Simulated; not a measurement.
**WO2 (model structure): second-harmonic generation and kin**

How strongly does WO2 (model structure) double the frequency of light? The cell was made here by substitution or stacking, whether or not such a phase is known.

Main program and level: unnamed code; DFT, PBE, plane-wave PAW, default files, scalar-relativistic, independent-particle optical response without local fields.

## (1) The structure

The cell holds 3 atoms: 1 W and 2 O. Its edges and angles: a = 2.580 Å, b = 2.580 Å, c = 28.871 Å, α = 90.0°, β = 90.0°, γ = 120.0°. All S replaced by O in a single layer of WS2. Vacuum lies along c. The height across the vacuum is the one that the program set for its solve, not the one typed.

## (2) Relaxation

The structure was built or cut out here, so it is relaxed before any spectrum is computed.

This step: DFT, PBE, plane-wave PAW, default files, scalar-relativistic, relaxation.

input.yaml reads:

```yaml
crystal:
  lattice:
    - [2.57990323, 0.0, 0.0]
    - [-1.28995161, 2.23426173, 0.0]
    - [0.0, 0.0, 19.125]
  atoms:
    - { symbol: W, position: [0.0, 0.0, 0.5] }
    - { symbol: O, position: [0.33333333, 0.66666667, 0.43371811] }
    - { symbol: O, position: [0.33333333, 0.66666667, 0.56628189] }
  periodic: [true, true, false]
kpoints:
  mp_grid: { grid: [12, 12, 1] }
scf:
  occupations: { method: fermi_dirac, width: 0.05 }
hamiltonian:
  xc: pbe
  pseudopotentials: { kind: paw }
output:
  forces: true
  stress: true
relax:
  f_tol: 0.02
  max_steps: 50
  cell: {}
```

The run is started by

```
> dft run input.yaml --threads 4 --pin off --max-ram 8192MiB --backend cpu --events-out ev --progress --plain --runs-dir out
```

Numbers of over 12 decimals in the logs are rounded to 6 here.

Output:

```text
[...]
F+E_penalty+E_count = -11520.52035631 eV   max|allowed force component| = 3.792e-3 eV/Å   (the final SCF, on the basis selected at the relaxed cell)
  cell:  # Å, volume = 200.8265 Å³
    - [2.834116, -3.1711995996958588e-9, 0]
    - [-1.417058, 2.454416, 0]
    - [0, 0, 28.870564585]
  atoms:
    - { symbol: W, position: [-4.11193674528733e-18, 0, 0.331220] }
    - { symbol: O, position: [0.333333, 0.666667, 0.288416] }
    - { symbol: O, position: [0.333333, 0.666667, 0.374024] }
[key lines of the parts left out:]
SCF converged after 7 iterations
Free energy (F): -11520.520356 eV
Fermi energy:    -5.650908 eV
P = ½ c Tr σ = 0.0277 N/m
```

Elapsed: 21 s, on 4 threads of Intel Xeon Platinum 8488C (Sapphire Rapids), shared host; peak memory 0.49 GiB.

With the open boundary the program solves in a cell lengthened to 28.9 Å along the normal; volumes below are of that cell.

The steps of the relaxation:

| step | energy less that of the first step (eV) | largest force component (eV/Å) | volume (Å³) |
| --- | --- | --- | --- |
| 1 | 0.0000 | 1.7938 | 166.42 |
| 2 | -1.2121 | 0.5116 | 183.12 |
| 3 | -1.4877 | 0.1681 | 195.07 |
| 4 | -1.4997 | 0.0433 | 198.21 |
| 5 | -1.4997 | 0.0066 | 198.57 |
| 6* | -1.5861 | 0.0210 | 198.57 |
| 7 | -1.5893 | 0.0018 | 200.55 |
| 8 | -1.5892 | 0.0034 | 200.83 |
| 9* | -1.5911 | 0.0038 | 200.83 |

Relaxation steps marked * repeat the geometry before them on a plane-wave basis chosen anew for their cell, so energy and pressure can jump there.

The run keeps the 12 symmetry operations that it works with, so distortions that break them were not tested.

```
cell as run  before  after  change
      a (Å)   2.580  2.834  +9.9 %
      b (Å)   2.580  2.834  +9.9 %
```

The atoms that moved most (Å, along periodic axes as changes of fractional coordinates times the final cell, across vacuum about the mean position):

```
atom     dx     dy      dz  length
  O2  0.000  0.000   0.032   0.032
  O3  0.000  0.000  -0.032   0.032
```

The relaxed structure:

```cif
data_structure
_symmetry_space_group_name_H-M 'P 1'
_symmetry_Int_Tables_number 1
_cell_length_a 2.8341
_cell_length_b 2.8341
_cell_length_c 28.8706
_cell_angle_alpha 90.000
_cell_angle_beta 90.000
_cell_angle_gamma 120.000
_cell_volume 200.83
loop_
_atom_site_label
_atom_site_type_symbol
_atom_site_fract_x
_atom_site_fract_y
_atom_site_fract_z
_atom_site_occupancy
W1 W 0.00000 0.00000 0.33122 1
O2 O 0.33333 0.66667 0.28842 1
O3 O 0.33333 0.66667 0.37402 1
```

The relaxation ends with a largest force component of 0.0038 eV/Å.

## (3) Ground state and bands

First the ground state: is it a metal or has it a gap?

This step: DFT, PBE, plane-wave PAW, default files, scalar-relativistic, ground state.

input.yaml reads:

```yaml
crystal:
  lattice:
    - [2.8341158593, -3.2e-09, 0.0]
    - [-1.4170579269, 2.454416333, 0.0]
    - [0.0, 0.0, 17.47]
  atoms:
    - { symbol: W, position: [0.0, 0.0, 0.5] }
    - { symbol: O, position: [0.3333333333, 0.6666666667, 0.4292631814] }
    - { symbol: O, position: [0.3333333333, 0.6666666667, 0.5707368186] }
kpoints:
  mp_grid: { grid: [11, 11, 1] }
  band_path:
    path:
      - [0.0, 0.0, 0.0]
      - [0.5, 0.0, 0.0]
      - [0.33333333, 0.33333333, 0.0]
      - [0.0, 0.0, 0.0]
    npoints: 20
scf:
  occupations: { method: fermi_dirac, width: 0.05 }
  n_extra_bands: 7
hamiltonian:
  xc: pbe
  pseudopotentials: { kind: paw }
output:
  forces: true
  stress: true
  populations: true
  write_bands: true
```

Output:

```text
[...]
Crystal: 3 atoms, lattice volume = 121.523 Å³
Basis set: ecut = 420 eV, 2387 PW (Γ), exchange–correlation on 40×40×240 points (8 copies of the dense FFT grid, shifted against one another)
Bands: 20, of which v1, the nominal top of the filled ones, is band 13 counted from 1 (12 counted from 0)
[...]
k-points: 16 of 121 (time reversal used)
[...]
SCF 1 converged in 7 iterations: F = -11520.520281 eV  dr2 = 5.93e-9
[...]
SCF converged after 7 iterations
Free energy (F): -11520.520281 eV
[...]
Fermi energy:    -0.102226 eV
[...]
```

It took 6.8 s on 4 threads; peak memory 0.48 GiB; 12 s of CPU time.

Numbers from this step:

```
free energy                  : -11520.5203 eV
Fermi energy                 : -0.1022 eV
gap by band count            : 1.534 eV
electrons                    : 26
symmetry operations          : 12
gap on the path              : 1.370 eV
least direct gap on the path : 1.902 eV
```

There is a gap, 1.37 eV on the path.

## (4) Spectrum

With the density converged, the vertical transitions are summed over the zone.

This step: DFT, PBE, plane-wave PAW, default files, scalar-relativistic, independent-particle optical response without local fields.

input.yaml, the sections that differ from step 3:

```yaml
kpoints:
  mp_grid: { grid: [11, 11, 1] }
scf:
  occupations: { method: fixed }
output:
  optics:
    e_range: [0, 15]
    de: 0.05
    sigma: 0.15
    nscf_kmesh: { grid: [21, 21, 1] }
    bands: { spectra_wanted_up_to: 15 }
# crystal, hamiltonian: as in step 3
```

Output:

```text
[...]
Crystal: 3 atoms, lattice volume = 121.523 Å³
Basis set: ecut = 420 eV, 2387 PW (Γ)
Bands: 17, of which v1, the nominal top of the filled ones, is band 13 counted from 1 (12 counted from 0)
Symmetry: 12 space group operations
[...]
k-points: 16 of 121 (time reversal used)
[...]
SCF iter   1: F=—  HF=-11520.529201 eV  |F-HF|=—  |Δ(HF+E_count)|=         —  Δρ=6.64e-3  dr2=7.69e-2  ethr=1.77e-3  ⟨swp⟩=6.7  Hψ=1635  notcnv=0  defer=18
[...]
SCF iter   9: F=-11520.520329 eV  HF=-11520.520329 eV  |F-HF|=1.82e-11  |Δ(HF+E_count)|=  2.47e-10  Δρ=1.04e-7  dr2=8.41e-12  ethr=1.00e-12  ⟨swp⟩=6.0  Hψ=1317  notcnv=0
SCF 1 converged in 9 iterations: F = -11520.520329 eV  dr2 = 8.41e-12
[...]
NSCF: frozen V_eff on 48 k-points
[...]
output.optics: what the bands over the 38 summed would add to eps1, eps2 and the energy-loss function is held between a lower and an upper bound (9 Lanczos steps). eps1, eps2 and their loss function (loss_summed_bands) are given on every row as the summed bands alone make them. Along an axis, on a row where the two bounds hold the loss function to about 1 % of the greater of itself and 0.5 % of |1/eps|, its cell (loss_completed) is given, with the completed eps1 and eps2 that it is formed of (a cell that is left empty reads nan in the table and null in the record). The two bounds hold it so along every axis on all 301 rows up to 15.000 eV. [rest of the remark cut]
SCF converged after 9 iterations
Free energy (F): -11520.520329 eV
[...]
Internal energy: -11520.520329 eV  (E = F + TS)
E sigma→0 (E₀):  -11520.520329 eV
Fermi energy:    -0.824819 eV
[...]
--- Band table (eV; the first three rows and the last of 16) ---
  k-point 0: bands = [... 9 lower, -5.3233, -5.3233, -4.3539, -0.8248, 1.0772, 1.0772, 2.0276, 2.1039]
  k-point 1: bands = [... 9 lower, -5.6308, -5.4822, -4.1731, -1.1093, 1.1170, 1.2317, 1.9627, 2.3214]
  k-point 2: bands = [... 9 lower, -6.1574, -5.8695, -4.0439, -1.8463, 1.2788, 1.6131, 1.8862, 2.8608]
  k-point 15: bands = [... 9 lower, -6.1679, -5.3912, -4.6429, -2.4804, 0.7090, 3.5007, 3.6564, 4.2172]
```

Elapsed: 24 s, on 4 threads; peak memory 0.82 GiB; 69 s of CPU time.

Reading the cycles: dr2 is the Hartree energy of the density residual (eV), the measure of convergence; HF is the Harris–Foulkes estimate of the energy, which meets the free energy F at convergence.

Numbers from this step:

| Property | Result |
| --- | --- |
| static polarisability along x | 4.305 Å |
| onset (0.5 % absorbance, or the direct gap if higher) | 1.902 eV |
| strongest absorbance peak | 8.911 eV |
| peak absorbance | 23.40 % |
| least direct gap on the mesh | 1.902 eV |
| bands summed | 38 |
| spectra valid up to | 20.02 eV |
| program's estimate of the k-sum error in Im epsilon | 0.06 % |
| electrons in the f-sum | 17.00 |

The absorbance of the free sheet, E ∥ x or y has structure finer than the step of the table below, so its rows give means over 0.5 eV, whole bins alone (the curve runs from 0 to 15 eV). Peaks (eV: height): 4.65: 20.2, 5.95: 10.4, 7.70: 19.2, 8.90: 23.4.

Absorbance of the free sheet, E ∥ x or y against photon energy; means over each step:

```csv
photon energy (eV),"absorbance of the free sheet, E ∥ x or y (%)"
1.0,0
1.5,0.0370
2.0,3.24
2.5,4.11
3.0,6.67
3.5,9.16
4.0,11.1
4.5,17.0
5.0,10.5
5.5,6.14
6.0,8.50
6.5,4.26
7.0,7.43
7.5,16.4
8.0,16.9
8.5,18.4
9.0,20.5
9.5,13.5
10.0,10.2
10.5,6.73
11.0,5.36
11.5,5.07
12.0,4.25
12.5,4.06
13.0,3.38
13.5,3.24
14.0,3.14
14.5,3.42
```

## (5) Second-order susceptibility

The static χ(2) follows from first-order wave functions by the 2n+1 theorem, local fields included.

This step: DFT, PBE, plane-wave PAW, default files, scalar-relativistic, static second-order response by perturbation theory.

input.yaml, the sections that differ from step 4:

```yaml
crystal:
  lattice:
    - [2.8341158593, -3.2e-09, 0.0]
    - [-1.4170579269, 2.454416333, 0.0]
    - [0.0, 0.0, 17.47]
  atoms:
    - { symbol: W, position: [0.0, 0.0, 0.5] }
    - { symbol: O, position: [0.3333333333, 0.6666666667, 0.4292631814] }
    - { symbol: O, position: [0.3333333333, 0.6666666667, 0.5707368186] }
  periodic: [true, true, false]
dielectric:
  raman: true
# kpoints, scf, hamiltonian: as in step 4
# output: removed
```

Output:

```text
[...]
Crystal: 3 atoms, lattice volume = 199.940 Å³
Basis set: ecut = 420 eV, 3913 PW (Γ), exchange–correlation on 40×40×400 points (8 copies of the dense FFT grid, shifted against one another)
Bands: 17, of which v1, the nominal top of the filled ones, is band 13 counted from 1 (12 counted from 0)
[...]
k-points: 36 of 121 (irreducible under 2 space group operations, time reversal used)
[...]
SCF 1 converged in 10 iterations: F = -11520.520184 eV  dr2 = 1.82e-11
[...]
DFPT response loops at Γ: preconditioner auto → none (the input reference at scf.mixing.eps_inf says where Resta's filter doesn't serve); β = 0.50; Broyden in place of MSR1
[...]
Bands: 14, of which v1, the nominal top of the filled ones, is band 13 counted from 1 (12 counted from 0)
k-points: 171
[...]
SCF 1 converged in 6 iterations: F = -11520.516974 eV  dr2 = 4.46e-11
[...]
SCF converged after 10 iterations
Free energy (F): -11520.520184 eV
[...]
Fermi energy:    -6.319820 eV
[...]
ε∞ (high-frequency dielectric tensor):
[...]
α∞ (the layer's polarisability for a field applied outside it; Å, Gaussian; ε∞ is over the cell's 28.743 Å):
[...]
solved inside a basis spanned on kpoints, on 18×18×2 k-points transformed towards the longest dipole: ε∞ is read to err by 7.7e-3, Z* by 1.5e-2 e (field_mesh: kpoints solves on kpoints); Z* is corrected for what the basis lacks
[...]
```

Wall time 7 min (4 threads); peak memory 2 GiB; 18 min of CPU time.

Read-outs, printed or worked out from the files:

```
largest chi(2) component at low energy : 55.20 nm pm/V
```

Static second-order susceptibility; symmetry ties some of these components together, cell value times cell height. Chi2, by row:

| component | χ(2) (nm·pm/V) |
| --- | --- |
| xxy | 55.2 |
| yyy | -55.2 |

## (6) Outcome

```json
{
  "gap on the path": "1.37 eV",
  "least direct gap on the path": "1.90 eV",
  "static polarisability along x": "4.30 Å",
  "onset (0.5 % absorbance, or the direct gap if higher)": "1.90 eV",
  "strongest absorbance peak": "8.91 eV",
  "peak absorbance": "23.4 %",
  "largest chi(2) component at low energy (second-order susceptibility)": "55.2 nm pm/V"
}
```

**Reading.** The largest component at low energy is 55.2 nm pm/V. In the base spectrum excitons and phonon-assisted transitions are missing, and so are local fields; PBE gaps are as a rule too small, which pulls the onset down and the polarisability up. In the base run ε includes the program's bounded estimate of what the bands above those summed add. Spin-orbit coupling is left out although heavy atoms are present. In the base run the cell is 17.5 Å high, and the in-plane polarisability is (ε − 1) times that height over 4π; a run in another cell uses its own height.

[Logs are printed without paths, hosts, clocks, repeated set-up lines and the standing remarks that a program may print on its own settings, such as how far it seeks lower states.]

[Hosts, paths, dates, database ids (printed as entryN), source tags and the programs' standing remarks are cut or masked in the printed files.]
